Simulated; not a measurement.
## GdSi2Pt2: parallel and opposed starts

Does GdSi2Pt2 prefer parallel or opposed moments?

Main program and level: unnamed code; LDA with U = 6 eV on Gd f; plane-wave spin-polarised DFT, collinear, default PAW files, self-consistent single point.

Most raw output is cut from this account.

## 1. Starting point

The structure is tetragonal, space group I4/mmm (No. 139). Conventional cell: a = 4.252 Å, b = 4.252 Å, c = 10.060 Å, α = 90.00°, β = 90.00°, γ = 90.00°. Gd has 8 Si at 3.29 Å and 10 Pt at 3.30 to 3.68 Å nearest. Nearest to Si lie 4 Pt at 2.42 Å and 4 Si at 3.01 Å and 4 Gd at 3.29 Å. Pt has 4 Si at 2.42 Å and 1 Pt at 2.70 Å and 5 Gd at 3.30 to 3.68 Å nearest. Farther neighbours are not listed.

## 2. Start 1: ferro +

The first start has every moment pointing the same way.

The input, input.yaml:

```yaml
crystal:
  lattice:
    - [-2.125877, 2.125877, 5.030157]
    - [2.125877, -2.125877, 5.030157]
    - [2.125877, 2.125877, -5.030157]
  atoms:
    - { symbol: Gd, position: [0.0, 0.0, 0.0], spin: 7.0 }
    - { symbol: Si, position: [0.25, 0.75, 0.5] }
    - { symbol: Si, position: [0.75, 0.25, 0.5] }
    - { symbol: Pt, position: [0.634044, 0.634044, 0.0] }
    - { symbol: Pt, position: [0.365956, 0.365956, 0.0] }
magnetization:
  spin_polarized: true
kpoints:
  mp_grid: { grid: [12, 12, 12] }
hamiltonian:
  xc: lda
  hubbard:
    sites: [{ species: Gd, l: f, u_eff: 6.0 }]
    projectors: ortho-atomic
scf:
  occupations: { method: fermi_dirac, width: 0.15 }
  lower_state_search: "off"
checkpoint:
  write: ground.run
  compress: false
  write_wavefunctions: false
  write_every: 100000
```

Command:

```bash
$ dft run input.yaml --threads 4 --pin off --max-ram 8192MiB --backend cpu --events-out ev --progress --plain --runs-dir out
```

The job ended after 45 s (4 threads of Arm Neoverse V1, shared host; peak memory 1.2 GiB).

Site moment by atom:

| atom | site moment (μB) |
| --- | --- |
| Gd1 | 7.09 |
| Si2 | -0.01 |
| Si3 | -0.01 |
| Pt4 | -0.01 |
| Pt5 | -0.01 |

The run ends ferromagnetic, with moments up to 7.09 μB.

## 3. Order 2, typed as antiferro q=(0,0,1/2) +−

Wavevectors q are in fractions of the reciprocal vectors of the first cell as typed.

Opposed moments come next; the k mesh has the same density, so that energies compare.

The cell is doubled to 10 atoms to hold this order.

input.yaml, the sections that differ from step 2:

```yaml
crystal:
  lattice:
    - [-2.125877, 2.125877, 5.030157]
    - [2.125877, -2.125877, 5.030157]
    - [4.251754, 4.251754, -10.060314]
  atoms:
    - { symbol: Gd, position: [0.0, 0.0, 0.0], spin: 7.0 }
    - { symbol: Gd, position: [0.0, 0.0, 0.5], spin: -7.0 }
    - { symbol: Si, position: [0.25, 0.75, 0.25] }
    - { symbol: Si, position: [0.25, 0.75, 0.75] }
    - { symbol: Si, position: [0.75, 0.25, 0.25] }
    - { symbol: Si, position: [0.75, 0.25, 0.75] }
    - { symbol: Pt, position: [0.634044, 0.634044, 0.0] }
    - { symbol: Pt, position: [0.634044, 0.634044, 0.5] }
    - { symbol: Pt, position: [0.365956, 0.365956, 0.0] }
    - { symbol: Pt, position: [0.365956, 0.365956, 0.5] }
kpoints:
  mp_grid: { grid: [12, 12, 6] }
# magnetization, hamiltonian, scf, checkpoint: as in step 2
```

Elapsed: 1.7 min, on 4 threads; peak memory 3.4 GiB; 6.7 min of CPU time.

Site moment by atom:

| atom | site moment (μB) |
| --- | --- |
| Gd1 | 7.10 |
| Gd2 | -7.10 |
| Si3 | 0.00 |
| Si4 | 0.00 |
| Si5 | 0.00 |
| Si6 | 0.00 |
| Pt7 | 0.00 |
| Pt8 | 0.00 |
| Pt9 | 0.00 |
| Pt10 | 0.00 |

The run ends antiferromagnetic, with moments up to 7.10 μB, 0.421 meV an atom below the first run in free energy.

## 4. Order 3, typed as antiferro q=(0,1/2,0) +−

A self-consistent run from these starting moments shows which magnetic state they lead to.

The cell is doubled to 10 atoms to hold this order.

This run holds the same structure in another cell (b 5.860 → 11.720 Å, c 11.720 → 5.860 Å).

input.yaml, the sections that differ from step 3:

```yaml
crystal:
  lattice:
    - [-2.125877, 2.125877, 5.030157]
    - [4.251754, -4.251754, 10.060314]
    - [2.125877, 2.125877, -5.030157]
  atoms:
    - { symbol: Gd, position: [0.0, 0.0, 0.0], spin: 7.0 }
    - { symbol: Gd, position: [0.0, 0.5, 0.0], spin: -7.0 }
    - { symbol: Si, position: [0.25, 0.375, 0.5] }
    - { symbol: Si, position: [0.25, 0.875, 0.5] }
    - { symbol: Si, position: [0.75, 0.125, 0.5] }
    - { symbol: Si, position: [0.75, 0.625, 0.5] }
    - { symbol: Pt, position: [0.634044, 0.317022, 0.0] }
    - { symbol: Pt, position: [0.634044, 0.817022, 0.0] }
    - { symbol: Pt, position: [0.365956, 0.182978, 0.0] }
    - { symbol: Pt, position: [0.365956, 0.682978, 0.0] }
kpoints:
  mp_grid: { grid: [12, 6, 12] }
# magnetization, hamiltonian, scf, checkpoint: as in step 3
```

The job ended after 3.1 min (4 threads; peak memory 5 GiB; 12 min of CPU time).

Site moment by atom:

| atom | site moment (μB) |
| --- | --- |
| Gd1 | 7.10 |
| Gd2 | -7.10 |
| Si3 | 0.01 |
| Si4 | -0.01 |
| Si5 | -0.01 |
| Si6 | 0.01 |
| Pt7 | 0.00 |
| Pt8 | 0.00 |
| Pt9 | 0.00 |
| Pt10 | 0.00 |

The run ends antiferromagnetic, with moments up to 7.10 μB, 0.645 meV an atom below the first run in free energy.

## 5. Start 4: antiferro q=(1/2,1/2,1/2) +−

The cell is doubled to 10 atoms to hold this order.

This run holds the same structure in another cell (a 5.860 → 11.720 Å, b 11.720 → 10.060 Å, c 5.860 → 4.252 Å, α 137.5 → 90.0°, β 137.5 → 68.7°, γ 61.7 → 30.9°).

input.yaml, the sections that differ from step 4:

```yaml
crystal:
  lattice:
    - [-4.251754, 4.251754, 10.060314]
    - [0.0, 0.0, 10.060314]
    - [0.0, 4.251754, 0.0]
  atoms:
    - { symbol: Gd, position: [0.0, 0.0, 0.0], spin: 7.0 }
    - { symbol: Gd, position: [0.5, 0.0, 0.0], spin: -7.0 }
    - { symbol: Si, position: [0.5, 0.75, 0.5] }
    - { symbol: Si, position: [0.0, 0.75, 0.5] }
    - { symbol: Si, position: [0.0, 0.25, 0.5] }
    - { symbol: Si, position: [0.5, 0.25, 0.5] }
    - { symbol: Pt, position: [0.0, 0.634044, 0.0] }
    - { symbol: Pt, position: [0.5, 0.634044, 0.0] }
    - { symbol: Pt, position: [0.0, 0.365956, 0.0] }
    - { symbol: Pt, position: [0.5, 0.365956, 0.0] }
kpoints:
  mp_grid: { grid: [6, 12, 12] }
# magnetization, hamiltonian, scf, checkpoint: as in step 4
```

Elapsed: 87 s, on 4 threads; peak memory 2.4 GiB; 5.7 min of CPU time.

The run ends antiferromagnetic, with moments up to 7.10 μB, 0.447 meV an atom below the first run in free energy.

## 6. The states side by side

Lowest of the starts tried; no proof of the ground state. Ranking, by row:

| typed order | final state | order kept | energy over the lowest (meV an atom) | energy (meV a magnetic atom) | largest moment (μB) | net moment (μB a cell) | atoms |
| --- | --- | --- | --- | --- | --- | --- | --- |
| antiferro q=(0,1/2,0) +- | antiferromagnetic | yes | 0 | 0 | 7.104 | 0 | 10 |
| antiferro q=(1/2,1/2,1/2) +- | antiferromagnetic | yes | 0.198 | 0.992 | 7.102 | 0 | 10 |
| antiferro q=(0,0,1/2) +- | antiferromagnetic | yes | 0.224 | 1.12 | 7.102 | 0 | 10 |
| ferro + | ferromagnetic | yes | 0.645 | 3.226 | 7.094 | 7.135 | 5 |

## 7. Outcome

```yaml
lowest_state_found: antiferromagnetic (typed antiferro q=(0,1/2,0) +−)
largest_site_moment_in_that_state: 7.10 μB
net_moment_a_cell_in_that_state: 0 μB
next_state: antiferromagnetic, 0.992 meV a magnetic atom higher
```

What this shows: Of the runs that finished, the antiferromagnetic state from the start «antiferro q=(0,1/2,0) +−» lies lowest, with moments up to 7.10 μB, 0.99 meV a magnetic atom below the next, another antiferromagnetic state. The two lowest states lie so close that the mesh, the functional or spin–orbit coupling could swap them. The moments on Gd change by no more than 1 % between the orders, so they keep their size. These are free energies at a smearing of 0.15 eV; extrapolated to zero width the step to the next state is 1.37 meV a magnetic atom.

**Limits.** Only free energies at a smearing of 0.15 eV are compared; with states at the Fermi level the differences shift at zero width. Only 4 distinct collinear end states were compared; further patterns, canted and longer-period orders are not in the ranking. The cell is a computed entry of a database, at its computed volume; whether it is the phase that this substance takes at low temperature was not checked, so the results belong to this structure alone. The program's own search for lower states was off in the run that this rests on. The 4f shell is half filled, so it carries no orbital moment to first order.

[Logs and program files are shortened in this print: banners, set-up blocks, solver, clock and traceback lines can be left out without a mark of their own.]

[Logs are printed without paths, hosts, clocks, repeated set-up lines and the standing remarks that a program may print on its own settings, such as how far it seeks lower states.]

[Hosts, paths, dates, database ids (printed as entryN), source tags and the programs' standing remarks are cut or masked in the printed files.]

[Where a cell is said to come from a database of computed structures, the database is the Materials Project.]
